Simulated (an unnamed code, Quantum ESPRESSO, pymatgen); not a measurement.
# Which functional reproduces the cell of B2Pd5?

The experiment: a structure determination of B2Pd5 (Powder Diffraction 16 98 2001; from the Crystallography Open Database) gives coordinates of symmetry C2/c and, in the standard setting, a = 12.7759 Å, b = 4.9497 Å, c = 5.4704 Å, β = 97.05°; the temperature isn't stated. Of 1 other database entry left by a screen for date, conditions and known doubts (one for each paper, copies merged, outliers from papers on other subjects dropped), 1 agrees within 0.3 % on the edges; its volume differs by +0.2 %. The calculations give a static lattice, without the thermal and zero-point expansion that the measured cell holds, so a cell somewhat smaller than measured can be the better one. How near does each level of theory come, and at what cost?

Program: the unnamed code. Level of theory: plane-wave DFT, scalar-relativistic, without spin-orbit coupling; levels PBEsol, r2SCAN, LDA and PBEsol-D3(BJ), program as each step says. Results are calculated unless marked as measured.

### 1. Set-up

It takes space group C2/c (No. 15, monoclinic). Conventional cell: a = 12.776 Å, b = 4.950 Å, c = 5.470 Å, α = 90.00°, β = 97.05°, γ = 90.00°. B has 7 Pd at 2.17 to 2.60 Å nearest. Pd has 3 B at 2.18 to 2.60 Å nearest. Nearest to Pd lie 2 B at 2.18 Å. Nearest to Pd lie 4 B at 2.17 to 2.18 Å. Farther neighbours are not listed.

As a file:

```cif
data_structure
_symmetry_space_group_name_H-M 'P 1'
_symmetry_Int_Tables_number 1
_cell_length_a 6.8506
_cell_length_b 6.8506
_cell_length_c 5.4704
_cell_angle_alpha 96.571
_cell_angle_beta 96.571
_cell_angle_gamma 42.355
_cell_volume 171.66
loop_
_atom_site_label
_atom_site_type_symbol
_atom_site_fract_x
_atom_site_fract_y
_atom_site_fract_z
_atom_site_occupancy
B1 B 0.79500 0.41700 0.07700 1
B2 B 0.58300 0.20500 0.42300 1
B3 B 0.20500 0.58300 0.92300 1
B4 B 0.41700 0.79500 0.57700 1
Pd5 Pd 0.64010 0.78530 0.31380 1
Pd6 Pd 0.21470 0.35990 0.18620 1
Pd7 Pd 0.35990 0.21470 0.68620 1
Pd8 Pd 0.78530 0.64010 0.81380 1
Pd9 Pd 0.00060 0.19100 0.42130 1
Pd10 Pd 0.80900 0.99940 0.07870 1
Pd11 Pd 0.99940 0.80900 0.57870 1
Pd12 Pd 0.19100 0.00060 0.92130 1
Pd13 Pd 0.42730 0.57270 0.25000 1
Pd14 Pd 0.57270 0.42730 0.75000 1
```

### 2. PBEsol, the base run

PBEsol is the base level; it sets the cell against which the other runs are read. The cutoff is 420 eV.

File input.yaml:

```yaml
crystal:
  lattice:
    - [6.38795, -2.47485, 0.0]
    - [6.38795, 2.47485, 0.0]
    - [-0.6713172882, 0.0, 5.4290523352]
  atoms:
    - { symbol: B, position: [0.795, 0.417, 0.077] }
    - { symbol: B, position: [0.583, 0.205, 0.423] }
    - { symbol: B, position: [0.205, 0.583, 0.923] }
    - { symbol: B, position: [0.417, 0.795, 0.577] }
    - { symbol: Pd, position: [0.6401, 0.7853, 0.3138] }
    - { symbol: Pd, position: [0.2147, 0.3599, 0.1862] }
    - { symbol: Pd, position: [0.3599, 0.2147, 0.6862] }
    - { symbol: Pd, position: [0.7853, 0.6401, 0.8138] }
    - { symbol: Pd, position: [0.0006, 0.191, 0.4213] }
    - { symbol: Pd, position: [0.809, 0.9994, 0.0787] }
    - { symbol: Pd, position: [0.9994, 0.809, 0.5787] }
    - { symbol: Pd, position: [0.191, 0.0006, 0.9213] }
    - { symbol: Pd, position: [0.4273, 0.5727, 0.25] }
    - { symbol: Pd, position: [0.5727, 0.4273, 0.75] }
kpoints:
  mp_grid: { grid: [7, 7, 6] }
scf:
  occupations: { method: fermi_dirac, width: 0.05 }
hamiltonian:
  xc: pbesol
  pseudopotentials: { kind: paw, paw: { folder: soft_1 }, xc_functional: pbe }
relax:
  f_tol: 0.01
  max_steps: 60
  cell: { stress_tol: 0.02 }
output:
  forces: true
  stress: true
```

On the command line:

```bash
dft run input.yaml --threads 4 --pin off --max-ram 8192MiB --backend cpu --events-out ev --progress --plain --runs-dir out
```

Numbers of over 12 decimals in the logs are rounded to 6 here.

Output:

```text
Engine: dft, aarch64-unknown-linux-gnu
Pseudopotentials: kind: paw
Pseudopotential: B, paw, valence charge 3, recommended cutoff 420 eV (normal), soft_1/B.paw
Pseudopotential: Pd, paw, valence charge 18, recommended cutoff 420 eV (normal), soft_1/Pd.paw
Functional definition: PBEsol
  exchange = pbesol_x
  correlation = pbesol_c
Crystal: 14 atoms, lattice volume = 171.658 Å³
Basis set: ecut = 420 eV, 3381 PW (Γ), exchange–correlation on 96×96×80 points (8 copies of the dense FFT grid, shifted against one another)
Bands: 116, of which v1, the nominal top of the filled ones, is band 96 counted from 1 (95 counted from 0)
Symmetry: 4 space group operations
Space group: C2/c (ITA 15), of the structure as read, at distance tolerance 5.6e-5 Å
k-points: 88 of 294
Non-local potential: B, projectors of the file, l = 0: 2, l = 1: 2, l = 2: 1
Non-local potential: Pd, projectors of the file, l = 0: 2, l = 1: 2, l = 2: 2, l = 3: 1
PAW form: soft (Blöchl's): semilocal exchange-correlation on the pseudo side does not see the compensation charge
PAW frozen core: B, regenerated for the run's functional, and the local potential with it (the file was generated under x = pbe(κ = 0.804, μ = 0.219515), c = pbe(β = 0.066725))
PAW frozen core: Pd, regenerated for the run's functional, and the local potential with it (the file was generated under x = pbe(κ = 0.804, μ = 0.219515), c = pbe(β = 0.066725))
PAW one-centre angular grid: B, 110 points (default); XC on 64 Gauss nodes
PAW one-centre angular grid: Pd, 590 points (default); XC on 64 Gauss nodes
Initial density: superposition of atomic densities (chi_scale 0.1, normalization cell, long waves kept (reshape's long-wave potential 0.01 eV rms))
Initial wavefunctions: pseudopotential atomic-orbital guess
Functional: x = pbesol(κ = 0.804, μ = 0.123457), c = pbesol(β = 0.046)
SCF iter   1: F=—  HF=-69705.716018 eV  |F-HF|=—  |Δ(HF+E_count)|=         —  Δρ=2.20e-1  dr2=1.09e2  ethr=3.10e-3  ⟨swp⟩=5.0  Hψ=31711  notcnv=0  defer=340
preconditioner: auto → Kerker (q_TF=auto, 2.780 Å⁻¹)  [metal: Δε(μ)=0.012 eV  Ē_g=7.920 eV  σ=0.050 eV  W_gap=0.06  n_scr=58 (ndim 8)  ℏωp=30.0 eV  f_vac=0.000  D(μ)=8.06/eV (n_scr^D=80)]
SCF iter   2: F=—  HF=-69687.837725 eV  |F-HF|=—  |Δ(HF+E_count)|=    1.79e1  Δρ=1.06e-1  dr2=2.74e1  ethr=3.10e-3  ⟨swp⟩=2.1  Hψ=20297  notcnv=0  defer=828
SCF iter   3: F=—  HF=-69681.892280 eV  |F-HF|=—  |Δ(HF+E_count)|=    5.95e0  Δρ=1.81e-2  dr2=7.29e-1  ethr=3.10e-3  ⟨swp⟩=2.1  Hψ=17292  notcnv=0  defer=816
SCF iter   4: F=—  HF=-69681.752267 eV  |F-HF|=—  |Δ(HF+E_count)|=   1.40e-1  Δρ=2.84e-3  dr2=1.58e-2  ethr=3.80e-4  ⟨swp⟩=2.0  Hψ=12850  notcnv=0  defer=820
SCF iter   5: F=—  HF=-69681.749858 eV  |F-HF|=—  |Δ(HF+E_count)|=   2.41e-3  Δρ=4.68e-4  dr2=3.99e-4  ethr=8.21e-6  ⟨swp⟩=2.0  Hψ=14233  notcnv=0  defer=820
SCF iter   6: F=—  HF=-69681.749818 eV  |F-HF|=—  |Δ(HF+E_count)|=   4.05e-5  Δρ=1.66e-4  dr2=8.00e-5  ethr=2.08e-7  ⟨swp⟩=2.0  Hψ=14283  notcnv=0  defer=820
SCF iter   7: F=—  HF=-69681.749803 eV  |F-HF|=—  |Δ(HF+E_count)|=   1.45e-5  Δρ=3.99e-5  dr2=6.60e-6  ethr=4.17e-8  ⟨swp⟩=2.1  Hψ=17252  notcnv=0  defer=820
SCF iter   8: F=—  HF=-69681.749802 eV  |F-HF|=—  |Δ(HF+E_count)|=   1.05e-6  Δρ=1.80e-5  dr2=1.52e-6  ethr=3.44e-9  ⟨swp⟩=2.1  Hψ=13437  notcnv=0  defer=820
SCF iter   9: F=—  HF=-69681.749802 eV  |F-HF|=—  |Δ(HF+E_count)|=   1.78e-7  Δρ=5.06e-6  dr2=1.07e-7  ethr=7.91e-10  ⟨swp⟩=2.5  Hψ=16517  notcnv=0  defer=820
SCF iter  10: F=-69681.749802 eV  HF=-69681.749802 eV  |F-HF|=2.71e-9  |Δ(HF+E_count)|=   1.51e-8  Δρ=1.10e-6  dr2=3.72e-9  ethr=5.21e-11  ⟨swp⟩=3.0  Hψ=27482  notcnv=0
SCF 1 converged in 10 iterations: F = -69681.749802 eV  dr2 = 3.72e-9
  greatest PAW one-centre occupation: 0.999 electrons in one spin orbital (limit 2), on the Pd atom at site 13 (counted from 0), in its partial waves of l = 0
relax step   1: F+E_penalty+E_count = -69681.74980195 eV  Δ(F+E_penalty+E_count) = +0.000e0 eV  max|allowed force component| = 7.182e-1 eV/Å  Δτ_max = 0.0000 Å  P = -2.240 GPa  Ω = 171.658 Å³  (10 SCF iters, dr2 threshold 1.00e-7 eV, accepted)
[...]
relax step   2: F+E_penalty+E_count = -69681.88557813 eV  Δ(F+E_penalty+E_count) = -1.358e-1 eV  max|allowed force component| = 4.132e-1 eV/Å  Δτ_max = 0.0473 Å  P = +1.035 GPa  Ω = 169.041 Å³  energy of the carried Pulay correction = +1.138e-3 eV  (6 SCF iters, dr2 threshold 1.40e-6 eV, accepted)
[...]
relax step   3: F+E_penalty+E_count = -69681.96097616 eV  Δ(F+E_penalty+E_count) = -7.540e-2 eV  max|allowed force component| = 1.244e-1 eV/Å  Δτ_max = 0.0523 Å  P = -0.050 GPa  Ω = 169.982 Å³  energy of the carried Pulay correction = +7.268e-4 eV  (6 SCF iters, dr2 threshold 1.40e-6 eV, accepted)
[...]
relax step   4: F+E_penalty+E_count = -69681.97269707 eV  Δ(F+E_penalty+E_count) = -1.172e-2 eV  max|allowed force component| = 1.941e-2 eV/Å  Δτ_max = 0.0270 Å  P = -0.065 GPa  Ω = 169.960 Å³  energy of the carried Pulay correction = +7.364e-4 eV  (6 SCF iters, dr2 threshold 9.67e-7 eV, accepted)
[...]
relax step   5: F+E_penalty+E_count = -69681.97317170 eV  Δ(F+E_penalty+E_count) = -4.746e-4 eV  max|allowed force component| = 1.249e-2 eV/Å  Δτ_max = 0.0068 Å  P = +0.047 GPa  Ω = 169.925 Å³  energy of the carried Pulay correction = +7.517e-4 eV  (6 SCF iters, dr2 threshold 6.00e-8 eV, accepted)
[...]
relax step   6: F+E_penalty+E_count = -69681.97323524 eV  Δ(F+E_penalty+E_count) = -6.354e-5 eV  max|allowed force component| = 2.700e-3 eV/Å  Δτ_max = 0.0021 Å  P = -0.008 GPa  Ω = 169.943 Å³  energy of the carried Pulay correction = +7.440e-4 eV  (6 SCF iters, dr2 threshold 1.09e-8 eV, accepted)
[...]
relax step   7: F+E_penalty+E_count = -69681.97252863 eV  Δ(F+E_penalty+E_count) = +7.066e-4 eV  max|allowed force component| = 2.668e-3 eV/Å  Δτ_max = 0.0000 Å  P = -0.006 GPa  Ω = 169.943 Å³  stress off target by 1.67e-2 GPa  SCF on the basis re-selected at this cell (its energy is not comparable with the rows above)  (10 SCF iters)
basis re-selected at this cell: Δ(F+E_penalty+E_count) = +7.066e-4 eV, ΔP = +0.001 GPa vs the last step (what re-selecting the basis moved, of the pressure what is left beyond the Pulay correction that the steps carried, after the strain that the cell walked since its last selection, with what the two solves' SCF thresholds leave and, on support functions, any second-order correction that the steps lacked; it is no m [...]
SCF converged after 10 iterations
Free energy (F): -69681.972529 eV
Harris-Foulkes:  -69681.972529 eV  (|F-HF|=1.46e-11)
Internal energy: -69681.933158 eV  (E = F + TS)
E sigma→0 (E₀):  -69681.952843 eV
Entropy (-TS):   -0.039371 eV (-2.812 meV/atom)
Fermi energy:    19.194657 eV
--- Per-component energies (eV) ---
  E_band       = -1445.740142
  E_kinetic    = 4668.373516
  E_local      = -19367.430403  (includes V_loc(G=0)·N_el)
  E_nonlocal   = 3758.508991
  E_hartree    = 7835.802830
  E_xc         = -1511.678024
  E_vxc        = -1907.663451  (∫ρ·V_xc dr)
  E_paw        = -37748.057603  (= ΣΔE_a)
  E_vpaw       = -4269.136671  (= ΣTr[D̂ρ^β])
  E_aug_tail   = 0.002216  (compensation charges beyond the density's cutoff)
  E_ewald      = -27320.538776
  E_core_change = 3.084096  (= ΣΔE_core)
  E_smearing   = -0.039371  (= −TS)
  E_closure    = 0.000000  (closes the sum)
  Σ components = -69681.972529   (vs F -69681.972529, Δ=0.00e0)
--- Forces (eV/Å), atoms counted from 1 ---
  atom   1  B      0.00043894     0.00150057     0.00042308
  atom   2  B     -0.00043894     0.00150057    -0.00042308
  atom   3  B     -0.00043894    -0.00150057    -0.00042308
  atom   4  B      0.00043894    -0.00150057     0.00042308
  atom   5  Pd    -0.00266801    -0.00077797     0.00044553
  atom   6  Pd     0.00266801    -0.00077797    -0.00044553
  atom   7  Pd     0.00266801     0.00077797    -0.00044553
  atom   8  Pd    -0.00266801     0.00077797     0.00044553
  atom   9  Pd    -0.00064408    -0.00049594     0.00017799
  atom  10  Pd     0.00064408    -0.00049594    -0.00017799
  atom  11  Pd     0.00064408     0.00049594    -0.00017799
  atom  12  Pd    -0.00064408     0.00049594     0.00017799
  atom  13  Pd     0.00000000     0.00140110     0.00000000
  atom  14  Pd    -0.00000000    -0.00140110    -0.00000000
  max |Σ_I F_I| component: 2.82e-18 eV/Å
--- Stress (GPa, compression-positive) ---
       -0.016639      -0.000000      -0.000309
       -0.000000       0.014031      -0.000000
       -0.000309      -0.000000      -0.015672
  P = ⅓ Tr σ = -0.0061 GPa (-0.061 kbar)
--- Relaxed structure (6 steps of the walk, 6 accepted, 1 SCFs on fresh bases) ---
  F+E_penalty+E_count = -69681.97252863 eV   max|allowed force component| = 2.668e-3 eV/Å   (the final SCF, on the basis selected at the relaxed cell)
  cell:  # Å, volume = 169.9429 Å³
    - [6.359058, -2.468756, -0.0086702]
    - [6.359058, 2.468756, -0.0086702]
    - [-0.675650, 0, 5.413474]
  atoms:
    - { symbol: B, position: [0.817053, 0.411554, 0.078430] }
    - { symbol: B, position: [0.588446, 0.182947, 0.421570] }
    - { symbol: B, position: [0.182947, 0.588446, 0.921570] }
    - { symbol: B, position: [0.411554, 0.817053, 0.578430] }
    - { symbol: Pd, position: [0.640516, 0.785785, 0.313391] }
    - { symbol: Pd, position: [0.214215, 0.359484, 0.186609] }
    - { symbol: Pd, position: [0.359484, 0.214215, 0.686609] }
    - { symbol: Pd, position: [0.785785, 0.640516, 0.813391] }
    - { symbol: Pd, position: [0.000778678, 0.190385, 0.420372] }
    - { symbol: Pd, position: [0.809615, 0.999221, 0.079628] }
    - { symbol: Pd, position: [0.999221, 0.809615, 0.579628] }
    - { symbol: Pd, position: [0.190385, 0.000778678, 0.920372] }
    - { symbol: Pd, position: [0.427520, 0.572480, 0.25] }
    - { symbol: Pd, position: [0.572480, 0.427520, 0.750000] }
```

The job ended after 3 min (4 threads of Arm Neoverse V1, shared host; peak memory 1.5 GiB; 12 min of CPU time).

The PAW files were generated with PBE; the program regenerates their frozen core and local potential for this functional.

Step by step:

| step | energy less that of the first step (eV) | largest force component (eV/Å) | pressure (GPa) | volume (Å³) |
| --- | --- | --- | --- | --- |
| 1 | 0.0000 | 0.7182 | -2.24 | 171.66 |
| 2 | -0.1358 | 0.4132 | 1.03 | 169.04 |
| 3 | -0.2112 | 0.1244 | -0.05 | 169.98 |
| 4 | -0.2229 | 0.0194 | -0.06 | 169.96 |
| 5 | -0.2234 | 0.0125 | 0.05 | 169.93 |
| 6 | -0.2234 | 0.0027 | -0.01 | 169.94 |
| 7* | -0.2227 | 0.0027 | -0.01 | 169.94 |

Relaxation steps marked * repeat the geometry before them on a plane-wave basis chosen anew for their cell, so energy and pressure can jump there.

Forces are held to the 4 operations that the run works with; a distortion that breaks them can't arise in this run.

| cell as run | before | after | change |
| --- | --- | --- | --- |
| a (Å) | 6.851 | 6.821 | -0.4 % |
| b (Å) | 6.851 | 6.821 | -0.4 % |
| c (Å) | 5.470 | 5.455 | -0.3 % |
| α (°) | 96.57 | 96.70 | +0.1 % |
| β (°) | 96.57 | 96.70 | +0.1 % |
| γ (°) | 42.36 | 42.44 | +0.2 % |
| volume (Å³/atom) | 12.26 | 12.14 | -1.0 % |

The atoms that moved most (Å, as changes of fractional coordinates times the final cell):

| atom | dx | dy | dz | length |
| --- | --- | --- | --- | --- |
| B1 | 0.105 | -0.068 | 0.008 | 0.125 |
| B4 | 0.105 | 0.068 | 0.008 | 0.125 |
| B3 | -0.105 | 0.068 | -0.008 | 0.125 |
| B2 | -0.105 | -0.068 | -0.008 | 0.125 |
| Pd6 | -0.006 | 0.000 | 0.002 | 0.006 |
| Pd5 | 0.006 | 0.000 | -0.002 | 0.006 |
| Pd7 | -0.006 | 0.000 | 0.002 | 0.006 |
| Pd8 | 0.006 | 0.000 | -0.002 | 0.006 |

The relaxed structure:

```cif
data_structure
_symmetry_space_group_name_H-M 'P 1'
_symmetry_Int_Tables_number 1
_cell_length_a 6.8215
_cell_length_b 6.8215
_cell_length_c 5.4555
_cell_angle_alpha 96.702
_cell_angle_beta 96.702
_cell_angle_gamma 42.435
_cell_volume 169.94
loop_
_atom_site_label
_atom_site_type_symbol
_atom_site_fract_x
_atom_site_fract_y
_atom_site_fract_z
_atom_site_occupancy
B1 B 0.81705 0.41155 0.07843 1
B2 B 0.58845 0.18295 0.42157 1
B3 B 0.18295 0.58845 0.92157 1
B4 B 0.41155 0.81705 0.57843 1
Pd5 Pd 0.64052 0.78578 0.31339 1
Pd6 Pd 0.21422 0.35948 0.18661 1
Pd7 Pd 0.35948 0.21422 0.68661 1
Pd8 Pd 0.78578 0.64052 0.81339 1
Pd9 Pd 0.00078 0.19039 0.42037 1
Pd10 Pd 0.80961 0.99922 0.07963 1
Pd11 Pd 0.99922 0.80961 0.57963 1
Pd12 Pd 0.19039 0.00078 0.92037 1
Pd13 Pd 0.42752 0.57248 0.25000 1
Pd14 Pd 0.57248 0.42752 0.75000 1
```

Conventional cell: a = 12.7181 Å (-0.45 %), b = 4.9375 Å (-0.25 %), c = 5.4555 Å (-0.27 %), β = 97.19° (+0.14°); volume 12.139 Å³ an atom.

PBEsol: volume error -1.0 %.

### 3. r2SCAN

One rung up, r2SCAN tells covalent, metallic and weak bonds apart. The cutoff is 500 eV.

Changes to input.yaml since step 2:

```diff
@@ -25,4 +25,4 @@
 hamiltonian:
-  xc: pbesol
-  pseudopotentials: { kind: paw, paw: { folder: soft_1 }, xc_functional: pbe }
+  xc: r2scan
+  pseudopotentials: { kind: paw, paw: { folder: soft_1 } }
 relax:
```

Output:

```text
[...]
Crystal: 14 atoms, lattice volume = 171.658 Å³
Basis set: ecut = 500 eV, 4347 PW (Γ), exchange–correlation on 200×200×160 points (64 copies of the dense FFT grid, shifted against one another)
Bands: 116, of which v1, the nominal top of the filled ones, is band 96 counted from 1 (95 counted from 0)
Symmetry: 4 space group operations
[...]
k-points: 88 of 294
[...]
- { symbol: Pd, position: [0.358608, 0.217014, 0.685100] }
    - { symbol: Pd, position: [0.782986, 0.641392, 0.814900] }
    - { symbol: Pd, position: [0.00432621, 0.187722, 0.419434] }
    - { symbol: Pd, position: [0.812278, 0.995674, 0.080566] }
    - { symbol: Pd, position: [0.995674, 0.812278, 0.580566] }
    - { symbol: Pd, position: [0.187722, 0.00432621, 0.919434] }
    - { symbol: Pd, position: [0.430519, 0.569481, 0.250000] }
    - { symbol: Pd, position: [0.569481, 0.430519, 0.75] }
[key lines of the parts left out:]
SCF converged after 5 iterations
Free energy (F): -70487.550541 eV
Fermi energy:    18.590079 eV
P = ⅓ Tr σ = -0.0006 GPa (-0.006 kbar)
```

The job ended after 7.9 min (4 threads; peak memory 2.3 GiB).

The PAW files were generated with PBE; the program regenerates their frozen core for this functional.

Conventional cell: a = 12.8651 Å (+0.70 %), b = 4.9686 Å (+0.38 %), c = 5.4929 Å (+0.41 %), β = 97.13° (+0.08°); volume 12.443 Å³ an atom.

r2SCAN: volume error +1.5 %, against -1.0 % for PBEsol; the edges move by 1.16 % at most.

### 4. PBEsol, fixed cell

Holding the measured cell shows how hard the functional pushes on it, and relaxing the atoms shows whether the given positions are at rest.

Changes to input.yaml since step 3:

```diff
@@ -25,4 +25,4 @@
 hamiltonian:
-  xc: r2scan
-  pseudopotentials: { kind: paw, paw: { folder: soft_1 } }
+  xc: pbesol
+  pseudopotentials: { kind: paw, paw: { folder: soft_1 }, xc_functional: pbe }
 relax:
@@ -30,3 +30,2 @@
   max_steps: 60
-  cell: { stress_tol: 0.02 }
 output:
```

Output:

```text
[...]
- { symbol: Pd, position: [0.359372, 0.214975, 0.686086] }
    - { symbol: Pd, position: [0.785025, 0.640628, 0.813914] }
    - { symbol: Pd, position: [0.00188763, 0.189473, 0.419960] }
    - { symbol: Pd, position: [0.810527, 0.998112, 0.080040] }
    - { symbol: Pd, position: [0.998112, 0.810527, 0.580040] }
    - { symbol: Pd, position: [0.189473, 0.00188763, 0.919960] }
    - { symbol: Pd, position: [0.428454, 0.571546, 0.250000] }
    - { symbol: Pd, position: [0.571546, 0.428454, 0.750000] }
[key lines of the parts left out:]
SCF converged after 6 iterations
Free energy (F): -69681.960632 eV
Fermi energy:    18.939667 eV
P = ⅓ Tr σ = -2.1295 GPa (-21.295 kbar)
```

Run time: 1.9 min. Hardware: 4 threads; peak memory 1.5 GiB; 7.3 min of CPU time.

Fixed cell: the pressure is -2.1 GPa, so this level wants a smaller cell; atoms move by 0.124 Å at most.

(Continued in part 2 of 2.)

[Logs are printed without paths, hosts, clocks, repeated set-up lines and the standing remarks that a program may print on its own settings, such as how far it seeks lower states.]

[Hosts, paths, dates, database ids (printed as entryN), source tags and the programs' standing remarks are cut or masked in the printed files.]

[Quantum ESPRESSO's closing line is left out.]

[This study's Quantum ESPRESSO runs used version 7.5.]
